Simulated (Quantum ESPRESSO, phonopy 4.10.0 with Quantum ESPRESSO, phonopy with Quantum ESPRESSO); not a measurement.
# RbCl (Pm-3m): linear response and finite displacements, part 4 of 4

Do displaced supercells give the phonons of RbCl (Pm-3m) that linear response gives?

Quantum ESPRESSO 7.5; DFT LDA, scalar-relativistic, plane waves, GBRV ultrasoft pseudopotentials.

So far. Step 11 (Modes along a direction of q (1 0 0)): The field moves one mode, from 121 to 183 cm⁻¹; the others stay. Step 13 (A changed mass): The top of the path falls from 183 to 147 cm⁻¹, a ratio of 0.80; a mode of that atom alone would give 0.71. The relaxed cell has a = 3.783 Å (conventional setting).

## 16. Force constants by phonopy

Forces over shifts give the constants, and symmetry fills in the rest; only wavevectors that fit the supercell are exact.

This step: DFT LDA, scalar-relativistic, plane waves, GBRV ultrasoft pseudopotentials (phonopy 4.10.0 with Quantum ESPRESSO 7.5).

Input file phonons.py:

```python
import numpy as np
from ase.io import read
from phonopy import Phonopy
from phonopy.structure.atoms import PhonopyAtoms

cell = PhonopyAtoms(symbols=['Rb', 'Cl'],
                    cell=[[3.78294191, 0.0, 0.0], [0.0, 3.78294191, 0.0], [0.0, 0.0, 3.78294191]],
                    scaled_positions=[[0.0, 0.0, 0.0], [0.5, 0.5, 0.5]])
ph = Phonopy(cell, supercell_matrix=np.diag([2, 2, 2]), primitive_matrix=np.eye(3))
ph.generate_displacements(distance=0.02)
n = len(ph.supercells_with_displacements)
print('displaced supercells:', n, 'of', len(ph.supercell), 'atoms')
forces = np.array([read(f'disp-{i + 1:03d}.out', format='espresso-out').get_forces() for i in range(n)])
ph.forces = forces - forces.mean(axis=1, keepdims=True)
ph.produce_force_constants()
ph.symmetrize_force_constants()
ph.run_mesh([2, 2, 2], is_gamma_center=True)
m = ph.get_mesh_dict()
for q, w, f in zip(m['qpoints'], m['weights'], m['frequencies']):
    print('q', np.round(q, 4), 'weight', w, 'THz', np.round(f, 3))
ph.run_mesh([15, 15, 15], is_gamma_center=True)
ph.run_thermal_properties(temperatures=[100, 300, 600, 900], cutoff_frequency=0.05)
for t, F, S, C in zip(*ph.thermal_properties.thermal_properties):
    print(f'T {t:.0f} K  F {F:.3f} kJ/mol  S {S:.3f} J/K/mol  Cv {C:.3f} J/K/mol')
```

Launch:

```console
python phonons.py
```

What it wrote:

```text
<dir> DeprecationWarning: get_mesh_dict() is deprecated. Use the mesh property to access the Mesh result object; its qpoints, weights, frequencies, eigenvectors, and group_velocities attributes replace the dict keys.
  m = ph.get_mesh_dict()
displaced supercells: 2 of 16 atoms
q [0. 0. 0.] weight 1 THz [0.    0.    0.    3.615 3.615 3.615]
q [-0.5  0.   0. ] weight 3 THz [1.818 1.818 3.151 3.151 3.398 5.037]
q [-0.5 -0.5  0. ] weight 3 THz [1.667 2.368 2.368 2.877 4.473 4.473]
q [-0.5 -0.5 -0.5] weight 1 THz [2.593 2.593 2.593 4.337 4.337 4.337]
T 100 K  F 2.031 kJ/mol  S 38.911 J/K/mol  Cv 41.440 J/K/mol
T 300 K  F -11.620 kJ/mol  S 89.700 J/K/mol  Cv 48.807 J/K/mol
T 600 K  F -44.230 kJ/mol  S 123.868 J/K/mol  Cv 49.608 J/K/mol
T 900 K  F -84.615 kJ/mol  S 144.017 J/K/mol  Cv 49.758 J/K/mol
```

Read from the output:

* mean frequency: 102.4 cm⁻¹
* Debye temperature (second moment): 202 K
* logarithmic mean frequency: 95.2 cm⁻¹
* lowest mode on the q mesh (acoustic ones at the zone centre apart): 55.62 cm⁻¹
* zero-point energy per atom: 19.05 meV
* vibrational entropy at 300 K: 44.78 J/(mol atoms K)

No LO-TO term; unit eigenvectors of the mass-weighted matrix. The modes at Γ (shares of kinetic energy by element, %):

```tsv
mode	frequency (cm⁻¹)	symmetry	Rb %	Cl %
1	0.0	T1u	71	29
2	0.0	T1u	71	29
3	0.0	T1u	71	29
4	120.6	T1u	29	71
5	120.6	T1u	29	71
6	120.6	T1u	29	71
```

Frequencies (cm⁻¹) at each irreducible wavevector; negative means imaginary. Frequencies by wavevector:

```tsv
q (fractions)	star	mode 1	mode 2	mode 3	mode 4	mode 5	mode 6
0 0 0	1	0	0	0	120.6	120.6	120.6
-0.5 0 0	3	60.64	60.64	105.1	105.1	113.3	168
-0.5 -0.5 0	3	55.62	79	79	95.96	149.2	149.2
-0.5 -0.5 -0.5	1	86.49	86.49	86.49	144.7	144.7	144.7
```

Phonopy, LO-TO term from ph.x's tensors. Phonon branches along the path, in cm⁻¹:

```tsv
point	branch 1	branch 2	branch 3	branch 4	branch 5	branch 6
Γ	0	0	0	121	121	183
halfway	39	39	75	114	114	178
X	61	61	105	105	113	168
halfway	58	75	95	101	132	156
M	56	79	79	96	149	149
halfway	48	57	89	108	136	156
Γ	0	0	0	121	121	183
halfway	64	64	90	130	130	145
R	86	86	86	145	145	145
halfway	73	73	88	121	133	151
X	61	61	105	105	113	168
jump to R	86	86	86	145	145	145
halfway	73	82	82	123	147	147
M	56	79	79	96	149	149
```

The phonon branches as a text plot (rows in cm⁻¹):

```
    179 |*****                  *****
    172 |     ***             **     *                   *
    164 |        **          *                         **
    156 |          **                 *              **
    149 |            ********          *        *****      ******
    141 |            *     **           ***********       **
    134 |           *        *           **      ****
    126 |          *          ***   *****          * **     **
    118 |***      *           ******                ** *
    111 |   ******           *                        * **    *
    103 |     *******     ***                          ***     *
     95 |          * ***** **                        **         *
     88 |    *      **   **            ****   *******     **
     80 |           ******   *            ****  ****       ******
     72 |   *      *      **          *  *         ***       *
     65 |        **         * *      *  *             ***     *
     57 |     **************           *                **     **
     50 |  *                ** *      *
     42 |   **               **     *
     34 |                     ***    *
     27 | **                   *    *
     19 |                       ** *
     11 |**                      * *
      4 |*                        *
         Γ      X      M          Γ            R        X|R     M
```

The phonon density of states has structure finer than the step of the table below, so its rows give means over 5 cm⁻¹, whole bins alone (the curve runs from -10 to 198 cm⁻¹). Peaks (cm⁻¹: height): Cl 117.0: 0.0480, 126.2: 0.0435, 134.1: 0.0408, 147.2: 0.0753; Rb 58.1: 0.0667, 84.3: 0.0578.

Phonopy on the run's constants, 15x15x15 mesh, Gaussian sigma 2.0 cm-1. Table of phonon density of states by wavenumber; means over each step; values in 1/cm⁻¹/cell:

```tsv
wavenumber (cm⁻¹)	Cl	Rb
-5	5.3e-6	1.7e-5
0	3.9e-5	9.2e-5
5	2.0e-5	4.3e-5
10	1.6e-4	4.1e-4
15	3.4e-4	8.4e-4
20	6.3e-4	0.00164
25	0.00110	0.00300
30	0.00138	0.00399
35	0.00217	0.00680
40	0.00245	0.00862
45	0.00370	0.0146
50	0.00438	0.0227
55	0.00489	0.0465
60	0.00461	0.0646
65	0.00424	0.0533
70	0.00415	0.0501
75	0.00413	0.0516
80	0.00467	0.0534
85	0.00439	0.0538
90	0.00363	0.0436
95	0.00739	0.0386
100	0.0213	0.0144
105	0.0380	0.00712
110	0.0416	0.00537
115	0.0421	0.00797
120	0.0394	0.00801
125	0.0385	0.00655
130	0.0318	0.00509
135	0.0363	0.00473
140	0.0374	0.00386
145	0.0623	0.00434
150	0.0600	0.00386
155	0.0309	0.00174
160	0.0228	0.00172
165	0.0178	0.00188
170	0.0117	0.00203
175	0.00638	0.00174
180	0.00301	0.00104
185	4.1e-4	1.6e-4
190	3.7e-6	2.5e-6
```

Harmonic thermodynamic functions per atom, summed over the density of states scaled to three modes an atom; melting is ignored. Thermodynamic functions:

```tsv
T (K)	F_vib (meV/atom)	S (J/mol-atom/K)	C_V (J/mol-atom/K)
0	19.05	0	0
50	17.81	7.502	13.08
100	10.7	19.44	20.61
200	-18.27	35.01	23.72
300	-59.94	44.78	24.39
400	-110.2	51.84	24.63
500	-166.9	57.34	24.74
600	-228.7	61.86	24.8
700	-294.9	65.69	24.84
800	-364.7	69.01	24.86
900	-437.8	71.94	24.88
1000	-513.7	74.56	24.89
```

The path and the densities of states were interpolated afterwards from the same force constants, with ph.x's ε∞ and Born charges for the LO-TO term.

## 17. The two compared: QE ph.x and QE displaced cells

Numbers from this step:

```yaml
root_mean_square_difference: 0.16 cm⁻¹
largest_difference: 0.24 cm⁻¹
root_mean_square_difference_on_the_path: 0.2 cm⁻¹
largest_difference_on_the_path: 0.3 cm⁻¹
```

The 12 of 21 modes that differ most. Frequencies side by side:

```tsv
q (reciprocal lattice)	mode	QE ph.x (cm⁻¹)	QE displaced cells (cm⁻¹)
0 0 0	4	120.4	120.6
0 0 0	5	120.4	120.6
0 0 -0.5	3	104.9	105.1
0 0 -0.5	4	104.9	105.1
0 0 -0.5	6	167.8	168
0 -0.5 -0.5	1	55.46	55.62
0 -0.5 -0.5	4	95.74	95.96
0 -0.5 -0.5	5	149	149.2
0 -0.5 -0.5	6	149	149.2
-0.5 -0.5 -0.5	4	144.5	144.7
-0.5 -0.5 -0.5	5	144.5	144.7
-0.5 -0.5 -0.5	6	144.5	144.7
```

The two runs side by side. Further quantities:

```tsv
quantity	QE ph.x	QE displaced cells
CPU time (s, shared host)	630	370
```

The interpolated bands of the two lie on top of each other.

At the solved wavevectors the largest difference (acoustic modes at Γ apart) is 0.1 % of the highest mode.

## 18. Summary of results

```yaml
space_group_after_relaxation: Pm-3m
volume_per_atom: 27.1 Å³
gap_on_the_k_mesh: 5.11 eV
highest_optical_zone_centre_mode_no_lo_to_term: 120.6 cm⁻¹
highest_mode_moved_by_the_lo_to_term: 183.1 cm⁻¹
mean_high_frequency_dielectric_constant: 2.91
largest_born_charge_in_size_third_of_the_trace: 1.24 e
mean_static_dielectric_constant: 6.72
q_mesh: 2×2×2
lowest_mode_on_the_q_mesh_acoustic_ones_at_the_zone_centre_apart: 55.5 cm⁻¹
zero_point_energy_per_atom: 19.0 meV
heat_capacity_at_300_k: 24.4 J/(mol atoms K)
vibrational_entropy_at_300_k: 44.8 J/(mol atoms K)
imaginary_modes_on_the_q_mesh: none
```

In words: QE ph.x and QE displaced cells agree to 0.24 cm⁻¹ (0.1 % of the highest mode compared) on all solved modes but the acoustic ones at Γ, without the LO-TO term. RbCl (Pm-3m) is dynamically stable on the 2×2×2 mesh; its spectrum reaches 183 cm⁻¹. At the LDA level the optical modes of RbCl (Pm-3m) at the zone centre (no LO-TO term) lie at 121 cm⁻¹. Along the directions run, the highest mode that the macroscopic field moves lies at 183 cm⁻¹. Lattice motion raises the mean dielectric constant from 2.913 to 6.719. The Born charge of Cl is -1.237 e against a formal charge of -1, somewhat above it. The Lyddane-Sachs-Teller relation holds: (ωLO/ωTO)² is 2.31 and ε₀/ε∞ is 2.31. These are harmonic frequencies at zero temperature: anharmonic shifts and linewidths and thermal expansion are left out. The q mesh stands for a supercell only 7.6 Å across, so branches between the solved wavevectors are rough. The structure comes from a database and need not be the phase that is stable at ambient conditions.

Measured cost of this study's runs, whether or not they are used above (LDA, RbCl, cutoff 40 Ry), on shared hosts:

| program | run | atoms | k-mesh | q-mesh | supercell | hardware | runs | wall time |
| --- | --- | --- | --- | --- | --- | --- | --- | --- |
| Quantum ESPRESSO's pw.x | SCF | 2 | 4×4×4 | – | – | 4 MPI ranks of Arm Neoverse V1 | 1 | 2.4 s |
| Quantum ESPRESSO's pw.x | cell relaxation | 2 | 6×6×6 | – | – | 4 MPI ranks of Arm Neoverse V1 | 1 | 21 s |
| Quantum ESPRESSO's pw.x | SCF | 2 | 6×6×6 | – | – | 4 MPI ranks of Arm Neoverse V1 | 1 | 3.2 s |
| Quantum ESPRESSO's ph.x | phonons by linear response | 2 | 6×6×6 | 2×2×2 | – | 4 MPI ranks of Arm Neoverse V1 | 1 | 2.6 min |
| Quantum ESPRESSO's q2r.x | real-space force constants | 2 | 6×6×6 | 2×2×2 | – | 1 thread of Arm Neoverse V1 | 1 | 0.46 s |
| Quantum ESPRESSO's matdyn.x | phonon dispersion | 2 | 6×6×6 | 2×2×2 | – | 1 thread of Arm Neoverse V1 | 3 | 0.5 to 0.52 s each |
| Quantum ESPRESSO's matdyn.x | phonon density of states | 2 | 6×6×6 | 2×2×2 | – | 1 thread of Arm Neoverse V1 | 1 | 1.3 s |
| Quantum ESPRESSO's dynmat.x | zone-centre modes, IR and Raman | 2 | 6×6×6 | – | – | 1 thread of Arm Neoverse V1 | 2 | 0.45 s each |
| Quantum ESPRESSO's pw.x | SCF | 16 in the unit cell | 3×3×3 | – | 2×2×2 | 1 thread of Arm Neoverse V1 | 2 | 3.1 min each |

Each time is that of one step. Some steps read the files of earlier runs, which need not all be listed here.

[Host names and launcher messages were left out of these logs when they were recorded.]

[Logs are printed without paths, hosts, clocks, repeated set-up lines and the standing remarks that a program may print on its own settings, such as how far it seeks lower states.]

[Hosts, paths, dates, database ids (printed as entryN), source tags and the programs' standing remarks are cut or masked in the printed files.]
